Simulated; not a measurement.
# SnO2 (P4_2/mnm): S_O, q = −1, part 2 of 2

Wanted: the geometry of S_O at charge −1 in SnO2 (P4_2/mnm), and the states that it brings. We take a cell of 72 host atoms with 1 O taken out and 1 S put in.

Plane-wave PAW DFT, r2SCAN; relaxation and single points of a defect supercell at fixed charge in a uniform background.

So far: Starting point; Relaxation, r2SCAN.

### 2. Relaxation, r2SCAN (continued)

Level of this step: plane-wave PAW DFT, r2SCAN; relaxation of all atoms of a defect supercell at fixed charge in a uniform background; PAW set soft_1.

Relaxation path:

| step | energy less that of the first step (eV) | largest force component (eV/Å) |
| --- | --- | --- |
| 1 | 0.0000 | 8.4847 |
| 2 | -4.1021 | 1.9794 |
| 3 | -5.4264 | 0.5764 |
| 4 | -5.4729 | 0.3007 |
| 5 | -5.4840 | 0.0306 |
| 6 | -5.4843 | 0.0171 |

The atoms that moved most (Å, from the sites as typed, ahead of the random displacement, the mean shift of all atoms taken out):

```csv
atom,dx,dy,dz,length
S28,-0.349,-0.225,0.000,0.415
Sn25,-0.157,0.250,0.000,0.295
O18,0.124,-0.150,0.050,0.201
O12,0.124,-0.149,-0.048,0.200
O35,-0.137,0.139,0.019,0.196
O29,-0.137,0.138,-0.021,0.195
Sn62,0.133,-0.107,-0.090,0.193
Sn68,0.132,-0.107,0.090,0.193
```

The largest force component ends at 0.0171 eV/Å, within the tolerance of 0.02 eV/Å. The energy fell by 5.48 eV, counted from the randomly displaced start.

Neighbours of S28 at the end:

```
atom  distance (Å)
Sn25         2.307
Sn68         2.341
Sn62         2.341
 O45         2.810
 O12         2.833
 O18         2.835
 O35         2.850
 O29         2.850
```

### 3. Single point

The relaxed structure is kept and the sampling changed to a 2×2×2 shifted mesh. This run also reports how far each state near the gap is spread, and the spin density at the nuclei.

The sampling is now a 2×2×2 shifted mesh.

qm1_M1.point/input.yaml reads:

```yaml
crystal:
  checkpoint: "../qm1_M1.relax.run"
  host: checkpoint
total_charge: -1
basis:
  ecutwfc: 500
  xc_grid: 2
hamiltonian:
  xc: r2scan
  pseudopotentials: { kind: paw, paw: { folder: soft_1 } }
kpoints:
  mp_grid: { grid: [2, 2, 2], shift: [0.5, 0.5, 0.5] }
magnetization:
  spin_polarized: true
  initial_magnetization: 1
  spin_locking: { lock_magnetization: hard }
scf:
  occupations: { method: fermi_dirac, width: 0.01 }
  max_iter: 80
output:
  forces: true
  eigenvalues: true
  charged_corrections:
    epsilon: [4.6, 4.6, 4.91]
    static_epsilon: [13.48, 13.48, 10.42]
    defect_position: [0.402971, 0.597029, 0.5]
  eigenstates: { localisation: true }
  populations: true
  efg: {}
  band_densities: [{ bands: [v1, v1] }, { bands: [c1, c1] }]
  write_density: true
  write_potential: true
  volumetric_format: npy
  elf: true
checkpoint:
  read: "../qm1_M1.relax.run"
  write: "../qm1_M1.point.run"
  compress: false
  write_wavefunctions: false
  write_every: 100000
```

Command:

```sh
> dft run input.yaml --threads 4 --pin off --max-ram 15073MiB --backend cpu --events-out ev --progress --plain --runs-dir out
```

Numbers of over 12 decimals in the logs are rounded to 6 here.

The log of the run:

```text
[...]
crystal.checkpoint: the structure is that of <dir>, a `relax` run, at its step 6: its result, under r2scan at a charge of -1 e; 72 atoms read, 0 with a starting moment; crystal.structure_sha256 for this input is
Sn: output.efg is read without spin–orbit coupling, which moves field gradients at and beside such atoms by some per cent and up to a factor of two; PAW files take it under magnetization.noncollinear and magnetization.spin_orbit
[...]
Crystal: 72 atoms, lattice volume = 869.415 Å³
Basis set: ecut = 500 eV, 22119 PW (Γ), exchange–correlation on 144×144×144 points (8 copies of the dense FFT grid, shifted against one another)
Bands: 385, of which v1, the nominal top of the filled ones, is band 313 counted from 1 (312 counted from 0)
Symmetry: 1 space group operations
[...]
k-points: 4 of 8 (time reversal used)
[...]
Stability of the state it starts from, as read at its close in the collinear treatment: not read, because the mixer in use, unlike msr1, does not test its closes by its own steps (another_mixer); its run was given moments
Starting moments: Σ|m| = 1 μB on 72 of 72 sites; this step starts from the density that it was given
[...]
SCF iter   8: F=-172554.163056 eV  HF=-172554.163056 eV  |F-HF|=2.60e-8  |Δ(HF+E_count)|=   1.23e-8  Δρ=1.09e-6 (↑9.95e-7 ↓1.09e-6)  dr2=1.90e-8  dr2_τ=2.92e-10  dr2_m=1.57e-10  M=1.000 μB ∫|m|=1.057 μB  ethr=9.88e-12  ⟨swp⟩=8.0  Hψ=16792  notcnv=0
SCF 1 converged in 8 iterations: F = -172554.163056 eV  dr2 = 1.90e-8
[...]
this state was not tested for a lower state beside it, because the mixer in use, unlike msr1, does not test its closes by its own steps (another_mixer; see scf.mixing.algorithm and scf.lower_state_search)
SCF converged after 8 iterations
Magnetization: 1.0000 μB (313.0000 up, 312.0000 down)
Absolute magnetization: 1.0385 μB (∫|ρ↑−ρ↓|, with the PAW one-centre terms)
[...]
Per-site moments (μB) at R_I (Å): [(0.00680502, 0.839560), (0.00732371, 0.841334), (0.008428, 0.852599), [... 69 left out ...]
Free energy (F): -172554.163056 eV
[...]
Internal energy: -172554.163056 eV  (E = F + TS)
E sigma→0 (E₀):  -172554.163056 eV
Fermi energy:    12.035567 (↑ 12.748340, ↓ 10.772691) eV
[...]
--- Forces (eV/Å), atoms counted from 1 ---
  atom   1  Sn     0.00767874     0.00238973     0.00444942
  atom   2  Sn     0.00345026     0.00350746     0.00080385
  [... 9 atoms left out ...]
  atom  12  O     -0.01163084    -0.01582518    -0.02069671
  [... 12 atoms left out ...]
  atom  25  Sn     0.01822354    -0.01315502     0.00006552
  [... 2 atoms left out ...]
  atom  28  S     -0.01508250    -0.00988142     0.00117268
  [... 1 atom left out ...]
  atom  30  O     -0.00977655    -0.00378397    -0.01908370
  [... 5 atoms left out ...]
  atom  36  O     -0.01160140     0.00015541    -0.01327752
  [... 8 atoms left out ...]
  atom  45  O      0.01504037    -0.00490841    -0.00098124
  [... 16 atoms left out ...]
  atom  62  Sn    -0.01801224     0.00343943     0.01342994
  [... 2 atoms left out ...]
  atom  65  O      0.01186104     0.00812245     0.01287326
  [... 2 atoms left out ...]
  atom  68  Sn    -0.01173528     0.00732548    -0.00767745
  [... 2 atoms left out ...]
  atom  71  O      0.02040041     0.01142809     0.01979971
  [... 1 atom left out ...]
  max |Σ_I F_I| component: 3.25e-3 eV/Å
--- PAW observables at the nuclei: V_zz in 10²¹ V/m², potentials from the cell's mean, atoms counted from 1 ---
  [... 22 lines on atoms farther from the defect left out ...]
  atom  12  O  V_zz =   -10.452313   η = 0.1438   by run symmetry: allowed
            electrostatic potential = -627.443272 V   contact ρ = 2156.079987 e/Å³   contact ρ_s (e/Å³): all electrons +0.432419, valence +0.425733
  [... 24 lines on atoms farther from the defect left out ...]
  atom  25  Sn V_zz =   -13.972934   η = 0.7094   by run symmetry: allowed
[...]
atom  28  S  V_zz =   -11.472205   η = 0.2108   by run symmetry: allowed
[...]
atom  30  O  V_zz =   -10.400566   η = 0.0752   by run symmetry: allowed
[...]
atom  36  O  V_zz =   -10.403133   η = 0.0763   by run symmetry: allowed
[...]
atom  45  O  V_zz =   -10.276147   η = 0.1373   by run symmetry: allowed
[...]
atom  62  Sn V_zz =   -11.372338   η = 0.4309   by run symmetry: allowed
[...]
atom  65  O  V_zz =   -10.298252   η = 0.1349   by run symmetry: allowed
[...]
atom  68  Sn V_zz =   -11.356100   η = 0.4317   by run symmetry: allowed
[...]
atom  71  O  V_zz =   -10.302011   η = 0.1377   by run symmetry: allowed
[...]
F Makov-Payne    = n/a  (the rows are of the electrons' constant alone; dft place-levels tells what screens the charge)
[...]
--- Band table (eV; the first three rows and the last of 8) ---
[...]
[... further k-points left out ...]
--- Löwdin populations: 72 sites ---
  site symbol       q [e]    m [muB]
     0     Sn     12.1721     0.0232
     1     Sn     12.1604     0.0244
  [... 9 atoms left out ...]
    11      O      6.8740     0.0086
  [... 12 atoms left out ...]
    24     Sn     12.2998     0.0239
  [... 2 atoms left out ...]
    27      S      6.3453     0.0169
  [... 1 atom left out ...]
    29      O      6.8715     0.0078
  [... 5 atoms left out ...]
    35      O      6.8715     0.0078
  [... 8 atoms left out ...]
    44      O      6.8687     0.0071
  [... 16 atoms left out ...]
    61     Sn     12.3066     0.0219
  [... 2 atoms left out ...]
    64      O      6.8729     0.0082
  [... 2 atoms left out ...]
    67     Sn     12.3066     0.0219
  [... 2 atoms left out ...]
    70      O      6.8729     0.0083
  [... 1 atom left out ...]
  spilling = 0.005132 (of n_electrons = 625.000000)
--- Band densities, each state counted as filled ---
  window                                       electrons  max residual (eV)  cut levels
  bands: [v1, v1]                    1.000000 + 1.000000             2.0e-4           0
  bands: [c1, c1]                    1.000000 + 1.000000             5.6e-5           0
```

Elapsed: 6.2 min, on 4 threads of Arm Neoverse V2, shared host; peak memory 8 GiB.

Under r2SCAN at a 2×2×2 shifted mesh the largest force component on this structure is 0.02 eV/Å.

From eigenstates.tsv, first k-point; energies on the run's zero. The participation number counts the atoms that a state is spread over, of 72; bands count from 0.

```
spin  band  energy (eV)  occupation  participation  largest share on  share
down   306        8.564        1.00           29.8               O21   0.08
down   307        8.604        1.00           35.2               O24   0.05
down   308        8.826        1.00           34.3               S28   0.09
down   309        8.926        1.00           12.5               S28   0.19
down   310        8.973        1.00           16.4               S28   0.18
down   311        9.480        1.00            3.6               S28   0.52
down   312       12.053        0.00           69.3               Sn7   0.02
down   313       13.562        0.00           67.5              Sn26   0.02
down   314       13.611        0.00           67.5               Sn8   0.02
down   315       13.775        0.00           68.4              Sn61   0.03
down   316       14.260        0.00           58.9               Sn7   0.04
  up   307        8.586        1.00           35.2               O24   0.05
  up   308        8.807        1.00           34.2               S28   0.09
  up   309        8.907        1.00           12.5               S28   0.19
  up   310        8.954        1.00           16.4               S28   0.18
  up   311        9.457        1.00            3.6               S28   0.52
  up   312       12.004        1.00           69.3               Sn7   0.02
  up   313       13.516        0.00           67.5              Sn26   0.02
  up   314       13.565        0.00           67.5               Sn8   0.02
  up   315       13.729        0.00           68.4              Sn61   0.03
  up   316       14.214        0.00           58.9               Sn7   0.04
  up   317       14.518        0.00           33.6               S28   0.08
```

Under r2SCAN at the first k-point of a 2×2×2 shifted mesh, the highest filled state is spin up, spread over 69 of 72 atoms, and the lowest empty one, 0.05 eV above it, is spin down, spread over 69 of 72 atoms.

Valence electrons by atom (Löwdin), nearest atoms first, with the excess over far atoms of the same element, which can also hold differences between inequivalent host sites (the log counts sites from 0):

| atom | distance from the centre (Å) | electrons | excess |
| --- | --- | --- | --- |
| S28 | 0.42 | 6.345 | - |
| Sn68 | 2.24 | 12.307 | 0.141 |
| Sn62 | 2.24 | 12.307 | 0.141 |
| Sn25 | 2.35 | 12.300 | 0.134 |
| O45 | 2.68 | 6.869 | -0.003 |
| O71 | 2.94 | 6.873 | 0.001 |
| O65 | 2.94 | 6.873 | 0.001 |
| O36 | 2.99 | 6.871 | 0.000 |

The atoms' spheres hold 0.58 of the 1 μB, none over 0.02 μB.

Isotropic hyperfine couplings from the contact spin densities (Fermi contact term with core polarisation, no dipolar part), the largest:

```
atom  isotope  distance from the centre (Å)  contact spin density (e/Å³)  A (MHz)
 Sn7    119Sn                          3.59                         6.69  -1661.5
Sn61    119Sn                          3.61                         6.28  -1559.0
Sn32    119Sn                          4.26                         5.88  -1461.2
Sn26    119Sn                          4.26                         5.88  -1460.5
Sn14    119Sn                          5.73                         5.70  -1416.0
 Sn8    119Sn                          5.73                         5.69  -1414.4
Sn19    119Sn                          3.80                         5.67  -1407.1
Sn31    119Sn                          3.80                         5.67  -1407.1
Sn20    119Sn                          6.20                         5.48  -1362.4
Sn44    119Sn                          4.27                         5.41  -1344.3
```

Spin density in the ab plane at fractional z = 0.500, through the centre, with atoms of Sn and O and S within 0.45 Å of it.

Ten even steps from '0' (-0.43 × 1e-2 e/Å³) to '9' (2.08 × 1e-2 e/Å³), each cell a mean:
```
124311111111111222111111111
259621222111112695111111111
147522222221112574122222111
112122223221111222223322211
111221012221111112322232211
112231012211111122310033211
112232222211111122310132211
112223332122211122333322111
111222222256321112222212442
111111222247421111222114982
111111122224311111111113542
111111112222211111111111111
112211111111111122111111111
148721111111111454211111111
148621222211112586212222111
123212333221111232122222211
111123223322111111221222211
111232001322111112210122211
112232102321111122211122111
111223333211111122222221111
111222322234311122222213542
111112221279511111222125972
111111111246311111111113431
111111111111111111111111111
```
Columns run along a (9.5 Å), rows up along b (9.5 Å). Atoms in or near the plane, at fractional coordinates: Sn at (0.25, 0.25), O at (0.10, 0.40), O at (0.40, 0.09), Sn at (0.23, 0.78), O at (0.09, 0.92), S at (0.37, 0.57), Sn at (0.75, 0.25), O at (0.61, 0.40), O at (0.90, 0.10), Sn at (0.75, 0.75), O at (0.60, 0.90), O at (0.90, 0.60).

Valence density in the ab plane at fractional z = 0.500, through the centre, with atoms of Sn and O and S within 0.45 Å of it. It is the smooth field of the valence electrons, not physical close to the nuclei.

Ten even steps from '_' (0 e/Å³) to '@' (11 e/Å³), each cell a mean:
```
__..::..______________________....____________________
__--**==..__________________..--++--__________________
__::==--..__________________..==**--__________________
____....__..::..______________..::..__________________
________..++%%**..____________________--==--__________
________..**@@##::__________________..**@@##..________
__________::--::____________________..++##++..________
______________________________________..::..__________
__________________..__________________________::--::__
______________________________________________--**==..
______________________________________________::--::__
______________________________________________________
____....________________________....__________________
__::====..____________________::++--..________________
__::++++..____________________--**==..________________
____....______________________..::..__________________
__________..====::____________________::==--__________
__________--%%@@==__________________..**@@##::________
__________::**##--__________________..==##++..________
____________....______________________..::..__________
__________________..----..____________________::==::__
__________________::++**::__________________..==**==..
__________________..----..____________________::--::__
______________________________________________________
```
Columns run along a (9.5 Å), rows up along b (9.5 Å). Atoms in or near the plane, at fractional coordinates: Sn at (0.25, 0.25), O at (0.10, 0.40), O at (0.40, 0.09), Sn at (0.23, 0.78), O at (0.09, 0.92), S at (0.37, 0.57), Sn at (0.75, 0.25), O at (0.61, 0.40), O at (0.90, 0.10), Sn at (0.75, 0.75), O at (0.60, 0.90), O at (0.90, 0.60).

ELF in the ab plane at fractional z = 0.500, through the centre, with atoms of Sn and O and S within 0.45 Å of it. It is the smooth field of the valence electrons, not physical close to the nuclei.

Ten even steps from '0' (0.00) to '9' (0.92), each cell a mean:
```
588884100122114788720001211
774785100000047768840000003
887773111000158758831000003
688731112100048988421110001
244210001100015663210111000
000110001210000111100011000
000121012454300001100012332
200011236898740001111126886
400001379878862000111268788
510000588215872000001487468
200000599205861000000489887
124530389977621245300157763
268873148986313788730002210
686786102331027768851000001
786685100000038857841000002
788862111100027888521110001
366521001110004664210011000
011110000110000111100011000
000011000122200001100012332
200011111478740001111126886
400001114888872000111268788
400000026855872000001487478
101100026987751000000489886
146641003787511354200157752
```
Columns run along a (9.5 Å), rows up along b (9.5 Å). Atoms in or near the plane, at fractional coordinates: Sn at (0.25, 0.25), O at (0.10, 0.40), O at (0.40, 0.09), Sn at (0.23, 0.78), O at (0.09, 0.92), S at (0.37, 0.57), Sn at (0.75, 0.25), O at (0.61, 0.40), O at (0.90, 0.10), Sn at (0.75, 0.75), O at (0.60, 0.90), O at (0.90, 0.60).

From the caveats of place-levels on the r2SCAN run of this state at a 2×2×2 shifted mesh, each cut to its opening words:

- charge −1 (1 μB): it parts from the run at its places by a charge that spreads by about 4.6 Å along one vector (1.6 Å or more is wide), by its potential at epsilon [4.6, 4.6, [...]
- charge −1 (1 μB): a band-filling correction moves a carrier to the host's band edge, which changes its energy by -1.192 eV
- charge −1 (1 μB): its displacements don't fall off away from the defect: farther atoms stand 0.045 Å off the host's places
- charge −1 (1 μB): flagged: stability check not made

### 4. Summary of results

```yaml
charge: −1
total_moment: 1.00 μB, locked in the input
energy_gained_in_the_first_finished_relaxation_of_this_state_as_set_up: 5.48 eV, from the randomly displaced start
largest_displacement_from_the_ideal_sites: 0.42 Å
neighbours_of_s28: Sn 2.31, Sn 2.34, Sn 2.34, O 2.81, O 2.83, O 2.84, O 2.85, O 2.85 Å
move_of_s28_off_its_site: 0.42 Å
highest_filled_state_at_the_first_k_point: spin up, spread over 69 of 72 atoms
lowest_empty_state_at_the_first_k_point: 0.05 eV above it, spin down, spread over 69 of 72 atoms
```

In words: At charge −1 the cell relaxes by 5.48 eV from its start (a figure that depends in part on that start) in its first finished relaxation; after the last one (r2SCAN) atoms stand up to 0.42 Å from the ideal sites; at the first k-point the highest filled state is spread over 69 of 72 atoms and the lowest empty one lies 0.05 eV above it. place-levels (r2SCAN) holds charge −1 at 1 μB, and puts (0/−1) at 1.81 eV (with band filling) above the valence top, with a gap of 1.80 eV. The energy fell by 5.484 eV from the randomly displaced start; against the sites as typed, S28 ends farthest off, by 0.42 Å, once the mean shift is taken out. Against a neutral run at the same places, place-levels reads the difference in charge as wide (4.59 Å where it is widest against the cell, wide from 1.65 Å); the carrier so read can be that of either run. Under r2SCAN at a 2×2×2 shifted mesh, the place-levels run that reads this state adds a band-filling term of -1.19 eV, which it does where it finds carriers beyond a band edge of the host. Under r2SCAN the spin or a carrier reads as spread out; as far as it is, those hyperfine couplings shrink as the cell grows and aren't those of a centre alone. What this leaves open: r2SCAN makes the gap too small and tends to spread out bound carriers; spin–orbit coupling, which can matter with heavy atoms, is left out.

[Logs are printed without paths, hosts, clocks, repeated set-up lines and the standing remarks that a program may print on its own settings, such as how far it seeks lower states.]

[Hosts, paths, dates, database ids (printed as entryN), source tags and the programs' standing remarks are cut or masked in the printed files.]

[A defect's name tells the site on which it was built; relaxed atoms can leave that site.]

[For some hosts the program warned that the k-mesh of the response run may be too coarse for force constants and the static dielectric constant; such warnings are not shown here.]
